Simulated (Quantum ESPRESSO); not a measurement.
# CsCl (Pm-3m): potentials for phonons, part 2 of 3

Wanted: the same phonon run on CsCl (Pm-3m) at several levels.

Quantum ESPRESSO 7.5; DFT LDA, scalar-relativistic, plane waves, PseudoDojo norm-conserving pseudopotentials.

So far. Step 2 (A probe with smearing): A gap of 4.8 eV opens on this mesh, so the crystal is taken as an insulator; the start stands at -2.2 GPa. Step 4 (Ground state): The cell stands at -0.055 GPa, close enough for phonons.

### 5. Linear response at Γ

At q = 0 one unit cell holds all displacements; symmetry groups them into irreducible representations that are solved one by one. The response to a field gives ε∞ and the Born charges, which polar modes need.

ph.in

```
phonons
&INPUTPH
  prefix = 'x'
  outdir = './tmp'
  fildyn = 'g.dyn'
  tr2_ph = 1.0d-18
  epsil  = .true.
/
0.000000000000 0.000000000000 0.000000000000
```

Command:

```sh
> OMP_NUM_THREADS=1 mpirun -n 4 ph.x -nk 4 -in ph.in > ph.out
```

The program printed:

```text
[banners, grids, parts of the stress and lines that vanish by symmetry left out]
[banner, memory and clock lines left out]
Program PHONON v.7.5

     ./tmp/x.save/

     IMPORTANT: XC functional enforced from input :
     Exchange-correlation= PW
                           (   1   4   0   0   0   0   0)
     Any further DFT definition will be discarded
     Please, verify this is what you really want

     G-vector sticks info

     Reading collected, re-writing distributed wavefunctions in ./tmp/

     Number and degeneracy of irreps per q-point
       N         xq(1)         xq(2)         xq(3)   N irreps
       1   0.000000000   0.000000000   0.000000000       2
        3   3

     Calculation of q =    0.0000000   0.0000000   0.0000000

     phonons

     bravais-lattice index     =            1
     lattice parameter (alat)  =       7.4929  a.u.
     unit-cell volume          =     420.6797 (a.u.)^3
     number of atoms/cell      =            2
     number of atomic types    =            2
     kinetic-energy cut-off    =      48.0000  Ry
     charge density cut-off    =     192.0000  Ry
     convergence threshold     =      1.0E-18
     beta                      =       0.7000
     number of iterations used =            4
     Exchange-correlation= PW
                           (   1   4   0   0   0   0   0)

     celldm(1)=    7.49291  celldm(2)=    0.00000  celldm(3)=    0.00000
     celldm(4)=    0.00000  celldm(5)=    0.00000  celldm(6)=    0.00000

     crystal axes: (cart. coord. in units of alat)
               a(1) = (  1.0000  0.0000  0.0000 )
               a(2) = (  0.0000  1.0000  0.0000 )
               a(3) = (  0.0000  0.0000  1.0000 )

     reciprocal axes: (cart. coord. in units 2 pi/alat)
               b(1) = (  1.0000  0.0000  0.0000 )
               b(2) = (  0.0000  1.0000  0.0000 )
               b(3) = (  0.0000  0.0000  1.0000 )

     Atoms inside the unit cell:

     Cartesian axes

     site n.  atom      mass           positions (alat units)
        1  Cs    132.9055   tau(    1) = (    0.00000    0.00000    0.00000  )
        2  Cl     35.4500   tau(    2) = (    0.50000    0.50000    0.50000  )

     Computing dynamical matrix for
                    q = (   0.0000000   0.0000000   0.0000000 )

     49 Sym.Ops. (with q -> -q+G )

     G cutoff =  273.0502  (  18949 G-vectors)     FFT grid: ( 36, 36, 36)
     number of k points=    20
                       cart. coord. in units 2pi/alat
        k(    1) = (   0.0000000   0.0000000   0.0000000), wk =   0.0092593
        k(    2) = (   0.0000000   0.0000000   0.1666667), wk =   0.0555556
        k(    3) = (   0.0000000   0.0000000   0.3333333), wk =   0.0555556
        [... further k-points left out ...]

     PseudoPot. # 1 for Cs read from file:
     ./pseudo/Cs.upf
     Pseudo is Norm-conserving + core correction, Zval =  9.0
     Using radial grid of 2328 points,  8 beta functions with:
                l(1) =   0
                l(2) =   0
                l(3) =   1
                l(4) =   1
                l(5) =   2
                l(6) =   2
                l(7) =   3
                l(8) =   3

     PseudoPot. # 2 for Cl read from file:
     ./pseudo/Cl.upf
     Pseudo is Norm-conserving + core correction, Zval =  7.0
     Using radial grid of 1016 points,  6 beta functions with:
                l(1) =   0
                l(2) =   0
                l(3) =   1
                l(4) =   1
                l(5) =   2
                l(6) =   2

     Mode symmetry, O_h (m-3m)  point group:

     Electric field:
     Dielectric constant
     Born effective charges as d Force / d E

     Atomic displacements:
     There are    2 irreducible representations

     Representation     1      3 modes -  To be done

     Representation     2      3 modes -  To be done

     Alpha used in Ewald sum =   1.9000

     Electric Fields Calculation

      iter #   1   av.it.:   5.8
      thresh= 1.000E-02 alpha_mix =  0.700 |ddv_scf|^2 =  1.931E-07

      iter #   2   av.it.:  12.0
      thresh= 4.395E-05 alpha_mix =  0.700 |ddv_scf|^2 =  1.837E-08

      iter #   3   av.it.:  11.7
      thresh= 1.355E-05 alpha_mix =  0.700 |ddv_scf|^2 =  4.734E-10

      iter #   4   av.it.:  11.6
      thresh= 2.176E-06 alpha_mix =  0.700 |ddv_scf|^2 =  1.873E-11

      iter #   5   av.it.:  11.4
      thresh= 4.328E-07 alpha_mix =  0.700 |ddv_scf|^2 =  6.003E-13

      iter #   6   av.it.:  11.4
      thresh= 7.748E-08 alpha_mix =  0.700 |ddv_scf|^2 =  1.320E-15

      iter #   7   av.it.:  11.8
      thresh= 3.633E-09 alpha_mix =  0.700 |ddv_scf|^2 =  5.756E-17

      iter #   8   av.it.:  11.8
      thresh= 7.587E-10 alpha_mix =  0.700 |ddv_scf|^2 =  4.269E-20

     End of electric fields calculation

          Dielectric constant in cartesian axis

          (       3.170258409       0.000000000       0.000000000 )
          (       0.000000000       3.170258409       0.000000000 )
          (       0.000000000       0.000000000       3.170258409 )

          Effective charges (d Force / dE) in cartesian axis without acoustic sum rule applied (asr)

           atom    1  Cs    Mean Z*:        1.35113
      Ex  (        1.35113        0.00000        0.00000 )
      Ey  (        0.00000        1.35113        0.00000 )
      Ez  (        0.00000        0.00000        1.35113 )
           atom    2  Cl    Mean Z*:       -1.35420
      Ex  (       -1.35420        0.00000        0.00000 )
      Ey  (        0.00000       -1.35420        0.00000 )
      Ez  (        0.00000        0.00000       -1.35420 )

          Effective charges Sum: Mean:       -0.00307
             -0.00307        0.00000        0.00000
              0.00000       -0.00307        0.00000
              0.00000        0.00000       -0.00307

          Effective charges (d Force / dE) in cartesian axis with asr applied:
           atom    1  Cs    Mean Z*:        1.35266
      E*x (        1.35266        0.00000        0.00000 )
      E*y (        0.00000        1.35266        0.00000 )
      E*z (        0.00000        0.00000        1.35266 )
           atom    2  Cl    Mean Z*:       -1.35266
      E*x (       -1.35266        0.00000        0.00000 )
      E*y (        0.00000       -1.35266        0.00000 )
      E*z (        0.00000        0.00000       -1.35266 )

     Representation #   1 modes #   1   2   3

     Self-consistent Calculation

      iter #   1   av.it.:   5.4
      thresh= 1.000E-02 alpha_mix =  0.700 |ddv_scf|^2 =  5.369E-07

      iter #   2   av.it.:  11.7
      thresh= 7.327E-05 alpha_mix =  0.700 |ddv_scf|^2 =  1.223E-07

      iter #   3   av.it.:  11.6
      thresh= 3.497E-05 alpha_mix =  0.700 |ddv_scf|^2 =  5.734E-10

      iter #   4   av.it.:  11.6
      thresh= 2.395E-06 alpha_mix =  0.700 |ddv_scf|^2 =  1.657E-11

      iter #   5   av.it.:  11.9
      thresh= 4.071E-07 alpha_mix =  0.700 |ddv_scf|^2 =  8.985E-13

      iter #   6   av.it.:  11.7
      thresh= 9.479E-08 alpha_mix =  0.700 |ddv_scf|^2 =  1.482E-15

[...]
End of self-consistent calculation

     Convergence has been achieved

     Representation #   2 modes #   4   5   6

     Self-consistent Calculation

[...]
iter #   2   av.it.:  11.6
      thresh= 5.563E-05 alpha_mix =  0.700 |ddv_scf|^2 =  5.088E-08

      iter #   3   av.it.:  11.7
      thresh= 2.256E-05 alpha_mix =  0.700 |ddv_scf|^2 =  6.326E-10

      iter #   4   av.it.:  11.5
      thresh= 2.515E-06 alpha_mix =  0.700 |ddv_scf|^2 =  2.291E-11

      iter #   5   av.it.:  11.9
      thresh= 4.786E-07 alpha_mix =  0.700 |ddv_scf|^2 =  2.277E-13

      iter #   6   av.it.:  11.6
      thresh= 4.772E-08 alpha_mix =  0.700 |ddv_scf|^2 =  5.969E-16

      iter #   7   av.it.:  11.1
      thresh= 2.443E-09 alpha_mix =  0.700 |ddv_scf|^2 =  5.424E-17

      iter #   8   av.it.:  11.7
      thresh= 7.365E-10 alpha_mix =  0.700 |ddv_scf|^2 =  3.730E-19

     End of self-consistent calculation

     Convergence has been achieved

     Number of q in the star =    1
     List of q in the star:
          1   0.000000000   0.000000000   0.000000000

          Dielectric constant in cartesian axis

          (       3.170258409       0.000000000       0.000000000 )
          (       0.000000000       3.170258409       0.000000000 )
          (       0.000000000       0.000000000       3.170258409 )

          Effective charges (d Force / dE) in cartesian axis without acoustic sum rule applied (asr)

           atom    1  Cs    Mean Z*:        1.35113
      Ex  (        1.35113        0.00000        0.00000 )
      Ey  (        0.00000        1.35113        0.00000 )
      Ez  (        0.00000        0.00000        1.35113 )
           atom    2  Cl    Mean Z*:       -1.35420
      Ex  (       -1.35420        0.00000        0.00000 )
      Ey  (        0.00000       -1.35420        0.00000 )
      Ez  (        0.00000        0.00000       -1.35420 )

          Effective charges Sum: Mean:       -0.00307
             -0.00307        0.00000        0.00000
              0.00000       -0.00307        0.00000
              0.00000        0.00000       -0.00307

          Effective charges (d Force / dE) in cartesian axis with asr applied:
           atom    1  Cs    Mean Z*:        1.35266
      E*x (        1.35266        0.00000        0.00000 )
      E*y (        0.00000        1.35266        0.00000 )
      E*z (        0.00000        0.00000        1.35266 )
           atom    2  Cl    Mean Z*:       -1.35266
      E*x (       -1.35266        0.00000        0.00000 )
      E*y (        0.00000       -1.35266        0.00000 )
      E*z (        0.00000        0.00000       -1.35266 )

     Diagonalizing the dynamical matrix

     q = (    0.000000000   0.000000000   0.000000000 )

 **************************************************************************
     freq (    1) =       0.013228 [THz] =       0.441234 [cm-1]
     freq (    2) =       0.013228 [THz] =       0.441234 [cm-1]
     freq (    3) =       0.013228 [THz] =       0.441234 [cm-1]
     freq (    4) =       3.365584 [THz] =     112.263812 [cm-1]
     freq (    5) =       3.365584 [THz] =     112.263812 [cm-1]
     freq (    6) =       3.365584 [THz] =     112.263812 [cm-1]
 **************************************************************************

     Mode symmetry, O_h (m-3m)  point group:

     freq (   1-   3) =          0.4  [cm-1]   --> T_1u G_15  G_4- I
     freq (   4-   6) =        112.3  [cm-1]   --> T_1u G_15  G_4- I
```

Elapsed: 36 s, on 4 MPI ranks of Arm Neoverse V2, shared host.

Numbers from this step:

* miss of the charge sum rule: 0.003070 e
* largest acoustic frequency at the zone centre before the sum rule: 0.44 cm⁻¹
* highest optical zone-centre mode (no LO-TO term): 112.3 cm⁻¹
* lowest optical zone-centre mode: 112.3 cm⁻¹
* mean high-frequency dielectric constant: 3.170
* largest Born charge in size (third of the trace): 1.354 e

Born charge (rows field, columns displacement), before the sum rule (e), principal values of the symmetric part by kind of site:

| atom | atoms with these values | low | middle | high | mean |
| --- | --- | --- | --- | --- | --- |
| Cs1 | 1 | 1.35 | 1.35 | 1.35 | 1.35 |
| Cl2 | 1 | -1.35 | -1.35 | -1.35 | -1.35 |

In full for Cs1:

```
1.35 0.00 0.00
0.00 1.35 0.00
0.00 0.00 1.35
```

High-frequency dielectric tensor:

```
3.17 0.00 0.00
0.00 3.17 0.00
0.00 0.00 3.17
```

The acoustic modes at Γ come out as far as 0.4 cm⁻¹ from zero, where they should vanish, a small numerical error; the Born charges miss their sum rule by 0.0031 e, which is good.

### 6. Zone-centre analysis

A rigid shift of the crystal must cost nothing, but grids and finite bases break this; the acoustic sum rule is imposed before the matrix is diagonalised again. With Born charges the intensities follow, and the static dielectric tensor.

dynmat.in

```
&INPUT
  fildyn = 'g.dyn'
  asr    = 'simple'
  fileig = 'dynmat.eig'
  lperm  = .true.
/
```

Command:

```sh
> dynmat.x -in dynmat.in > dynmat.out
```

The program printed:

```text
[banner, memory and clock lines left out]
Program DYNMAT v.7.5

     Reading Dynamical Matrix from file g.dyn
     ...Force constants read
     ...epsilon and Z* read
     A direction for q was not specified:TO-LO splitting will be absent

     Polarizability (A^3 units)
     multiply by 0.580242 for Clausius-Mossotti correction
        10.766053    0.000000    0.000000
         0.000000   10.766053    0.000000
         0.000000    0.000000   10.766053

     IR activities are in (D/A)^2/amu units

# mode   [cm-1]    [THz]      IR
    1     -0.00   -0.0000    0.0000
    2     -0.00   -0.0000    0.0000
    3      0.00    0.0000    0.0000
    4    112.26    3.3656    1.5084
    5    112.26    3.3656    1.5084
    6    112.26    3.3656    1.5084

Electronic dielectric permittivity tensor (relative, adimensional)
         3.170258    0.000000    0.000000
         0.000000    3.170258    0.000000
         0.000000    0.000000    3.170258

 ... with zone-center polar mode contributions
         7.265036   -0.000000    0.000000
        -0.000000    7.265036   -0.000000
         0.000000   -0.000000    7.265036
```

It took 0.47 s on 1 thread.

Read from the output:

```yaml
mean_static_dielectric_constant: 7.265
```

Unit eigenvectors of the mass-weighted matrix after the sum rule; no LO-TO term. The modes at Γ (shares of kinetic energy by element, %):

| mode | frequency (cm⁻¹) | symmetry | Cs % | Cl % |
| --- | --- | --- | --- | --- |
| 1 | 0.0 | acoustic | 79 | 21 |
| 2 | 0.0 | acoustic | 79 | 21 |
| 3 | 0.0 | acoustic | 79 | 21 |
| 4 | 112.3 | T1u | 21 | 79 |
| 5 | 112.3 | T1u | 21 | 79 |
| 6 | 112.3 | T1u | 21 | 79 |

Displacements in mode 6 (112.3 cm⁻¹), the largest set to 1:
```
Cs1  0.00  0.00 -0.27
Cl2  0.00  0.00  1.00
```

Degenerate modes summed, no LO-TO term. Lines of the infrared spectrum (strongest = 100):

| position (cm⁻¹) | lines merged | label | IR intensity, relative |
| --- | --- | --- | --- |
| 112 | 3 | T1u | 100 |

Static dielectric tensor (ions relaxed, fixed cell):

```
7.26 0.00 0.00
0.00 7.26 0.00
0.00 0.00 7.26
```

The rule moves no optical mode by more than 0.1 cm⁻¹.

### 7. The LO-TO splitting (1 0 0)

A longitudinal polar mode sets up a macroscopic field that stiffens it; the term hangs on the direction from which q goes to zero.

dynmat.in

```
&INPUT
  fildyn = 'g.dyn'
  asr    = 'simple'
  fileig = 'dynmat.eig'
  q(1)   = 1.0
  q(2)   = 0.0
  q(3)   = 0.0
/
```

Command:

```sh
> dynmat.x -in dynmat.in > dynmat.out
```

The program printed:

```text
[banner, memory and clock lines left out]
Program DYNMAT v.7.5

     Reading Dynamical Matrix from file g.dyn
     ...Force constants read
     ...epsilon and Z* read

     Polarizability (A^3 units)
     multiply by 0.580242 for Clausius-Mossotti correction
        10.766053    0.000000    0.000000
         0.000000   10.766053    0.000000
         0.000000    0.000000   10.766053

     IR activities are in (D/A)^2/amu units

# mode   [cm-1]    [THz]      IR
    1     -0.00   -0.0000    0.0000
    2      0.00    0.0000    0.0000
    3      0.00    0.0000    0.0000
    4    112.26    3.3656    1.5084
    5    112.26    3.3656    1.5084
    6    169.95    5.0949    1.5084
```

Wall time 0.46 s (1 thread).

Numbers from this step:

| Item | Value |
| --- | --- |
| highest mode moved by the LO-TO term | 169.9 cm⁻¹ |

Zone-centre frequencies as printed; negative means imaginary. Modes:

| mode | frequency (cm⁻¹) |
| --- | --- |
| 1 | 0 |
| 2 | 0 |
| 3 | 0 |
| 4 | 112.3 |
| 5 | 112.3 |
| 6 | 169.9 |

The field moves one mode, from 112 to 170 cm⁻¹; the others stay.

### 8. Relaxation, LDA, GBRV ultrasoft

Each level has its own equilibrium cell, and frequencies belong to that cell.

The potential files change with the level, under the same file names as before.

This step: DFT LDA, scalar-relativistic, plane waves, GBRV ultrasoft pseudopotentials (Quantum ESPRESSO 7.5).

relax.in

```
&CONTROL
  calculation   = 'vc-relax'
  prefix        = 'x'
  outdir        = './tmp'
  pseudo_dir    = './pseudo'
  tprnfor       = .true.
  tstress       = .true.
  forc_conv_thr = 2.0d-05
  etot_conv_thr = 1.0d-07
  nstep         = 40
/
&SYSTEM
  ibrav       = 1
  celldm(1)   = 7.49290982
  nat         = 2
  ntyp        = 2
  ecutwfc     = 40.0
  ecutrho     = 240.0
  occupations = 'fixed'
  nbnd        = 10
/
&ELECTRONS
  conv_thr         = 1.0d-11
  mixing_beta      = 0.7
  electron_maxstep = 100
/
&IONS
/
&CELL
  press_conv_thr = 0.2
/
ATOMIC_SPECIES
 Cs    132.9055  Cs.upf
 Cl     35.4500  Cl.upf
ATOMIC_POSITIONS crystal
 Cs     0.000000000   0.000000000   0.000000000
 Cl     0.500000000   0.500000000   0.500000000
K_POINTS automatic
 6 6 6 0 0 0
```

Command:

```sh
> OMP_NUM_THREADS=1 mpirun -n 4 pw.x -nk 4 -in relax.in > relax.out
```

The program printed:

```text
[banners, grids, parts of the stress and lines that vanish by symmetry left out]
[banner, memory and clock lines left out]
Program PWSCF v.7.5

[...]
kinetic-energy cutoff     =      40.0000  Ry
     charge density cutoff     =     240.0000  Ry
     scf convergence threshold =      1.0E-11
[...]
energy convergence thresh.=      1.0E-07
     force convergence thresh. =      2.0E-05
     press convergence thresh. =      2.0E-01
     Exchange-correlation=  SLA  PZ   NOGX NOGC
                           (   1   1   0   0   0   0   0)
[...]
48 Sym. Ops., with inversion, found
[...]
number of k points=    20
[...]
End of self-consistent calculation
[...]
highest occupied, lowest unoccupied level (ev):     3.8642    8.8542
!    total energy              =     -96.61587883 Ry
[...]
convergence has been achieved in  12 iterations
[...]
scf convergence threshold =      1.0E-13
[...]
press convergence thresh. =      2.0E-01
     Exchange-correlation=  SLA  PZ   NOGX NOGC
                           (   1   1   0   0   0   0   0)
[...]
48 Sym. Ops., with inversion, found
[...]
number of k points=    20
[...]
c_bands:  1 eigenvalues not converged
     c_bands:  1 eigenvalues not converged
[...]
End of self-consistent calculation
[...]
highest occupied, lowest unoccupied level (ev):     3.8760    8.8641
!    total energy              =     -96.61587981 Ry
[...]
convergence has been achieved in  14 iterations
[...]
atom    1 type  1   force =     0.00000000    0.00000000    0.00000000
     atom    2 type  2   force =     0.00000000    0.00000000    0.00000000
     Total force =     0.000000     Total SCF correction =     0.000000
[...]
total   stress  (Ry/bohr**3)                   (kbar)     P=       -0.15
[...]
XML data file, charge density, pseudopotentials, collected wavefunctions
```

The job ended after 13 s (4 MPI ranks).

Little changed from the start: no atom moved by 0.005 Å and no cell edge by 0.1 %.

Numbers from this step:

```yaml
volume_per_atom: 31.13 Å³
pressure: -0.015 GPa
gap_on_the_k_mesh: 4.988 eV
```

### 9. Self-consistent run for the response, LDA, GBRV ultrasoft

scf.in

```
&CONTROL
  calculation = 'scf'
  prefix      = 'x'
  outdir      = './tmp'
  pseudo_dir  = './pseudo'
  tprnfor     = .true.
  tstress     = .true.
/
&SYSTEM
  ibrav       = 1
  celldm(1)   = 7.49002665
  nat         = 2
  ntyp        = 2
  ecutwfc     = 40.0
  ecutrho     = 240.0
  occupations = 'fixed'
  nbnd        = 10
/
&ELECTRONS
  conv_thr         = 1.0d-12
  mixing_beta      = 0.7
  electron_maxstep = 100
/
ATOMIC_SPECIES
 Cs    132.9055  Cs.upf
 Cl     35.4500  Cl.upf
ATOMIC_POSITIONS crystal
 Cs     0.000000000   0.000000000   0.000000000
 Cl     0.500000000   0.500000000   0.500000000
K_POINTS automatic
 6 6 6 0 0 0
```

Command:

```sh
> OMP_NUM_THREADS=1 mpirun -n 4 pw.x -nk 4 -in scf.in > scf.out
```

The program printed:

```text
[banners, grids, parts of the stress and lines that vanish by symmetry left out]
[banner, memory and clock lines left out]
Program PWSCF v.7.5

[...]
kinetic-energy cutoff     =      40.0000  Ry
     charge density cutoff     =     240.0000  Ry
     scf convergence threshold =      1.0E-12
[...]
Exchange-correlation=  SLA  PZ   NOGX NOGC
                           (   1   1   0   0   0   0   0)
[...]
48 Sym. Ops., with inversion, found
[...]
number of k points=    20
[...]
End of self-consistent calculation
[...]
highest occupied, lowest unoccupied level (ev):     3.8760    8.8641
!    total energy              =     -96.61587981 Ry
[...]
convergence has been achieved in  13 iterations
[...]
atom    1 type  1   force =     0.00000000    0.00000000    0.00000000
     atom    2 type  2   force =     0.00000000    0.00000000    0.00000000
     Total force =     0.000000     Total SCF correction =     0.000000
[...]
total   stress  (Ry/bohr**3)                   (kbar)     P=       -0.15
[...]
XML data file, charge density, pseudopotentials, collected wavefunctions
```

Elapsed: 3.3 s, on 4 MPI ranks.

(Continued in part 3 of 3.)

[Host names and launcher messages were left out of these logs when they were recorded.]

[Logs are printed without paths, hosts, clocks, repeated set-up lines and the standing remarks that a program may print on its own settings, such as how far it seeks lower states.]

[Hosts, paths, dates, database ids (printed as entryN), source tags and the programs' standing remarks are cut or masked in the printed files.]
